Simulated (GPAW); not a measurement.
## A GW run on SrGaSnH (P3m1) in GPAW, with inputs changed

What do changed inputs do to GW on SrGaSnH (P3m1)?

Calculated with GPAW 26.7.0; LDA and many-body steps on it, plane waves.

## 1. Starting point

Symmetry: P3m1, No. 156, trigonal system. Conventional cell: a = 4.483 Å, b = 4.483 Å, c = 5.191 Å, α = 90.00°, β = 90.00°, γ = 120.00°. Nearest to Sr lie 3 H at 2.61 Å. Nearest to Ga lie 1 H at 1.74 Å and 3 Sn at 2.70 Å. Nearest to Sn lie 3 Ga at 2.70 Å. Nearest to H lie 1 Ga at 1.74 Å and 3 Sr at 2.61 Å. Farther neighbours are not listed.

Coordinates:

```xyz
4
Lattice="4.4829 0.0000 0.0000 -2.2414 3.8823 0.0000 0.0000 0.0000 5.1912" Properties=species:S:1:pos:R:3 pbc="T T T"
Sr    0.0000    0.0000    0.0000
Ga    2.2414    1.2941    3.1178
Sn    0.0000    2.5882    2.3469
H     2.2414    1.2941    4.8621
```

The cell and positions come from the Crystallography Open Database and are kept as given unless a step says otherwise.

## 2. Base

This step: GPAW 26.7.0; G0W0 on LDA, plane waves, PAW.

Now the one-shot GW correction: screening in the RPA, then the self-energy of the levels asked for.

run.py

```python
import json
import numpy as np
from gpaw.mpi import world
from gpaw.response.g0w0 import G0W0

gw = G0W0('full.gpw',
    filename='gw',
    kpts=[0, 1],
    bands=(12, 16),
    ecut=39,
    nbands=49,
    integrate_gamma='WS',
    ppa=True)
gw.calculate()
res = {mode: {k: v for k, v in r.items() if k != 'sigma_eskwn'}
       for mode, r in gw.all_results.items()}

if world.rank == 0:
    with open('result.json', 'w') as f:
        json.dump(res, f, default=lambda x: x.tolist())
```

Run with:

```bash
mpirun -n 4 gpaw python run.py
```

Numbers of over 12 decimals in the logs are rounded to 6 here.

The program printed:

```text
Using integrator: PointIntegrator
FrequencyGridDescriptor(from 0.000+0.000j to 0.000+27.211j eV, 2 points)
Nonperiodic BCs:  [False False False]
Using integrator: PointIntegrator
FrequencyGridDescriptor(from 0.000+0.000j to 0.000+27.211j eV, 2 points)
Nonperiodic BCs:  [False False False]
  ___  _ _ _
 |   || | | |
 | | || | | |
 |__ ||_____|
 |___|

BZ k-points: Symmetries present (total): 6

  [... matrices ...]
18 k-points: 3 x 3 x 2 Monkhorst-Pack grid + [0.000000,0.000000,1/4]
6 k-points in the irreducible part of the Brillouin zone
       k-points in crystal coordinates                weights
   0:     0.00000000    0.00000000    0.00000000          1/18
   1:     0.00000000    0.00000000    0.50000000          1/18
   2:     0.33333333    0.00000000    0.00000000          6/18
   3:     0.33333333    0.00000000    0.50000000          6/18
   4:     0.33333333    0.33333333    0.00000000          2/18
   5:     0.33333333    0.33333333    0.50000000          2/18

Distributing spins, k-points and bands (1 x 2 x 4) over 4 processes
Number of blocks: 1

Quasi particle states:
k-points (IBZ indices): [0, 1]
Band range: (12, 16)
  [... matrices ...]
Computational parameters:
Plane wave cut-off: 39 eV
Number of bands: 49
Coulomb cutoff: None
Broadening: 0.1 eV

fxc modes: GW
Kernel: RPA
Using Godby-Needs plasmon-pole approximation:
  Fitting energy: i*E0, E0 = 1.000 Hartree
Summing all q:

Calculating screened Coulomb potential
No Coulomb truncation
FrequencyGridDescriptor(from 0.000+0.000j to 0.000+27.211j eV, 2 points)
Removing empty qpoint cache files...

Calculating chi0 body with:
    Ground state adapter containing:
    Number of spins: 1
    Number of kpoints: 18
    Number of irreducible kpoints: 6
    Number of completely occupied states: 14
    Number of partially occupied states: 14
    Occupied states memory: 4.671936 M / cpu

    Linear response parametrization:
    q_c: [0.0, 0.0, 0.0]
    Number of frequency points: 2
    Planewave cutoff: 39.0
    Number of bands: 49
    Number of planewaves: 53
    Broadening (eta): 1e-06
    comm.size: 4
    kncomm.size: 4
    blockcomm.size: 1

    Memory estimate of potentially large arrays:
        chi0_wGG: 0.085724 M / cpu
Integrating chi0 body.

Symmetries of q_c:
    Direct symmetries (Uq -> q): 6
    Indirect symmetries (TUq -> q): 6
In total 12 allowed symmetries.

  [... matrices ...]
6 groups of equivalent kpoints. 66.666667% reduction.

Integral kind: response function
Integrating chi0 head and wings.

Symmetries of q_c:
    Direct symmetries (Uq -> q): 6
    Indirect symmetries (TUq -> q): 6
In total 12 allowed symmetries.

  [... matrices ...]
6 groups of equivalent kpoints. 66.666667% reduction.

Integral kind: response function wings

Calculating chi0 body with:
    Ground state adapter containing:
    Number of spins: 1
    Number of kpoints: 18
    Number of irreducible kpoints: 6
    Number of completely occupied states: 14
    Number of partially occupied states: 14
    Occupied states memory: 4.671936 M / cpu

[... the further q-points ...]

Results:
f:      Occupation numbers
eps:     KS-eigenvalues [eV]
vxc:     KS vxc [eV]
exx:     Exact exchange [eV]
sigma:   Self-energies [eV]
dsigma:  Self-energy derivatives
Z:       Renormalization factors
qp:      QP-energies [eV]

k-point 0 (0): (0.000, 0.000, 0.000)                GW
band       f     eps     vxc     exx   sigma  dsigma       Z      qp
                                                                   GW
  12   1.000   4.779 -12.277 -12.995   1.324  -0.262   0.792   5.259
  13   1.000   4.779 -12.277 -12.995   1.324  -0.262   0.792   5.259
  14   0.000   6.016 -12.765  -8.456  -3.081  -0.265   0.791   6.987
  15   0.000   8.289 -12.157  -7.642  -3.465  -0.267   0.789   9.118

k-point 1 (1): (0.000, 0.000, 0.500)                GW
band       f     eps     vxc     exx   sigma  dsigma       Z      qp
                                                                   GW
  12   1.000   5.376 -12.985 -13.751   1.419  -0.257   0.795   5.895
  13   1.000   5.376 -12.985 -13.751   1.419  -0.257   0.795   5.895
  14   0.000   5.662 -14.704 -10.004  -3.004  -0.261   0.793   7.006
  15   0.000   6.742 -11.730  -7.365  -3.237  -0.255   0.797   7.641
```

Wall time 7.6 s (4 MPI ranks of Intel Xeon 6975P-C (Granite Rapids), shared host); peak memory 1.2 GiB.

Numbers from this step:

```yaml
g0w0_gap_on_the_points_computed: 1.092 eV
least_direct_g0w0_gap_on_the_computed_points: 1.111 eV
z_at_the_valence_top: 0.7953
z_at_the_conduction_bottom: 0.7906
starting_gap_on_the_mesh: 0.2856 eV
k_of_the_valence_top: 0, 0, 0.5
k_of_the_conduction_bottom: 0, 0, 0
```

The gap on the mesh goes from 0.29 eV to 1.09 eV, a correction of +0.81 eV.

## 3. Fewer bands

Changes to run.py since step 2:

```diff
@@ -9,4 +9,4 @@
     bands=(12, 16),
-    ecut=39,
-    nbands=49,
+    ecut=52,
+    nbands=24,
     integrate_gamma='WS',
```

Run with:

```bash
mpirun -n 4 gpaw python run.py
```

The program printed:

```text
Using integrator: PointIntegrator
FrequencyGridDescriptor(from 0.000+0.000j to 0.000+27.211j eV, 2 points)
Nonperiodic BCs:  [False False False]
Using integrator: PointIntegrator
FrequencyGridDescriptor(from 0.000+0.000j to 0.000+27.211j eV, 2 points)
Nonperiodic BCs:  [False False False]
  ___  _ _ _
 |   || | | |
 | | || | | |
 |__ ||_____|
 |___|

BZ k-points: Symmetries present (total): 6

  [... matrices ...]
18 k-points: 3 x 3 x 2 Monkhorst-Pack grid + [0.000000,0.000000,1/4]
6 k-points in the irreducible part of the Brillouin zone
       k-points in crystal coordinates                weights
   0:     0.00000000    0.00000000    0.00000000          1/18
   1:     0.00000000    0.00000000    0.50000000          1/18
   2:     0.33333333    0.00000000    0.00000000          6/18
   3:     0.33333333    0.00000000    0.50000000          6/18
   4:     0.33333333    0.33333333    0.00000000          2/18
   5:     0.33333333    0.33333333    0.50000000          2/18

Distributing spins, k-points and bands (1 x 2 x 4) over 4 processes
Number of blocks: 1

Quasi particle states:
k-points (IBZ indices): [0, 1]
Band range: (12, 16)
  [... matrices ...]
Computational parameters:
Plane wave cut-off: 52 eV
Number of bands: 24
Coulomb cutoff: None
Broadening: 0.1 eV

fxc modes: GW
Kernel: RPA
Using Godby-Needs plasmon-pole approximation:
  Fitting energy: i*E0, E0 = 1.000 Hartree
Summing all q:

Calculating screened Coulomb potential
No Coulomb truncation
FrequencyGridDescriptor(from 0.000+0.000j to 0.000+27.211j eV, 2 points)
Removing empty qpoint cache files...

Calculating chi0 body with:
    Ground state adapter containing:
    Number of spins: 1
    Number of kpoints: 18
    Number of irreducible kpoints: 6
    Number of completely occupied states: 14
[...]
q_c: [0.0, 0.0, 0.0]
    Number of frequency points: 2
    Planewave cutoff: 52.0
    Number of bands: 24
    Number of planewaves: 73
    Broadening (eta): 1e-06
    comm.size: 4
    kncomm.size: 4
    blockcomm.size: 1

    Memory estimate of potentially large arrays:
        chi0_wGG: 0.162628 M / cpu
Integrating chi0 body.

Symmetries of q_c:
    Direct symmetries (Uq -> q): 6
    Indirect symmetries (TUq -> q): 6
In total 12 allowed symmetries.

  [... matrices ...]
6 groups of equivalent kpoints. 66.666667% reduction.

Integral kind: response function
Integrating chi0 head and wings.

Symmetries of q_c:
    Direct symmetries (Uq -> q): 6
    Indirect symmetries (TUq -> q): 6
In total 12 allowed symmetries.

  [... matrices ...]
6 groups of equivalent kpoints. 66.666667% reduction.

Integral kind: response function wings

Calculating chi0 body with:
    Ground state adapter containing:
    Number of spins: 1
    Number of kpoints: 18
    Number of irreducible kpoints: 6
    Number of completely occupied states: 14
    Number of partially occupied states: 14
    Occupied states memory: 4.671936 M / cpu

[... the further q-points ...]

Results:
f:      Occupation numbers
eps:     KS-eigenvalues [eV]
vxc:     KS vxc [eV]
exx:     Exact exchange [eV]
sigma:   Self-energies [eV]
dsigma:  Self-energy derivatives
Z:       Renormalization factors
qp:      QP-energies [eV]

k-point 0 (0): (0.000, 0.000, 0.000)                GW
band       f     eps     vxc     exx   sigma  dsigma       Z      qp
                                                                   GW
  12   1.000   4.779 -12.277 -12.995   2.055  -0.247   0.802   5.851
  13   1.000   4.779 -12.277 -12.995   2.055  -0.248   0.802   5.850
  14   0.000   6.016 -12.765  -8.456  -2.188  -0.246   0.803   7.719
[...]
k-point 1 (1): (0.000, 0.000, 0.500)                GW
band       f     eps     vxc     exx   sigma  dsigma       Z      qp
                                                                   GW
[...]
14   0.000   5.662 -14.704 -10.004  -2.207  -0.246   0.802   7.662
  15   0.000   6.742 -11.730  -7.365  -2.316  -0.238   0.808   8.397
```

Elapsed: 5.7 s, on 4 MPI ranks; peak memory 1.3 GiB.

Numbers from this step:

| Property | Result |
| --- | --- |
| G0W0 gap on the points computed | 1.123 eV |
| least direct G0W0 gap on the computed points | 1.123 eV |
| Z at the valence top | 0.8086 |
| Z at the conduction bottom | 0.8024 |
| starting gap on the mesh | 0.2856 eV |
| k of the valence top | 0, 0, 0.5 |
| k of the conduction bottom | 0, 0, 0.5 |

## 4. Bands and relbands together

Changes to run.py since step 3:

```diff
@@ -10,5 +10,6 @@
     ecut=52,
-    nbands=24,
+    nbands=76,
     integrate_gamma='WS',
-    ppa=True)
+    ppa=True,
+    relbands=(-1, 1))
 gw.calculate()
```

Run with:

```bash
mpirun -n 4 gpaw python run.py
```

The program printed:

```text
Using integrator: PointIntegrator
FrequencyGridDescriptor(from 0.000+0.000j to 0.000+27.211j eV, 2 points)
Nonperiodic BCs:  [False False False]
Using integrator: PointIntegrator
FrequencyGridDescriptor(from 0.000+0.000j to 0.000+27.211j eV, 2 points)
Nonperiodic BCs:  [False False False]

--- the script ended with ---
ValueError: Use bands or relbands!
```

It took 12 s on 4 MPI ranks; peak memory 0.62 GiB.

The run stopped with an error after 12 s.

The program's words: ValueError: Use bands or relbands!

The fault put into this input: bands and relbands together.

## 5. The runs together

Times are wall times on 4 MPI ranks of Intel Xeon 6975P-C (Granite Rapids), shared host, good to a factor of about two.

| run | mesh | bands | screening cutoff (eV) | DFT gap (eV) | gap on the mesh (eV) | direct (eV) | time |
| --- | --- | --- | --- | --- | --- | --- | --- |
| base | 3×3×2 | 49 | 39 | 0.286 | 1.092 | 1.111 | 7.6 s |
| fewer bands | 3×3×2 | 24 | 52 | 0.286 | 1.123 | 1.123 | 5.7 s |

## 6. Summary of results

| Property | Result |
| --- | --- |
| base | 1.092 eV |
| fewer bands | 1.123 eV |
| known limits | not at the basis limit; no spin-orbit coupling; coarse k mesh |

What this shows: Fewer bands: +0.032 eV against base (keys changed: ecut_chi and nbands; the shift is their joint effect). Bands and cutoff are finite, so the gap is not at the basis limit. The miss can reach some tenths of an eV and take either sign; the mesh is an error of its own. These stock PAW sets were not made for GW; the filled d or f shell of Ga lies in the frozen core, which bears on start and correction. In the G0W0 runs levels were corrected at 2 k points alone, so a gap called «on the mesh» is the least over those, and an edge elsewhere would be missed. The 3×3×2 mesh is coarse for this cell, which bears on the long-range parts of exchange and screening. The many-body steps are scalar-relativistic: spin-orbit coupling is not in them.

[Paths, hosts, dates, memory and timing lines, banners, echoed tables and standing remarks are left out of the program output.]

[Logs are printed without paths, hosts, clocks, repeated set-up lines and the standing remarks that a program may print on its own settings, such as how far it seeks lower states.]

[Runs of the session that timed out or met a known fault of the program may be left out.]

[Hosts, paths, dates, database ids (printed as entryN), source tags and the programs' standing remarks are cut or masked in the printed files.]
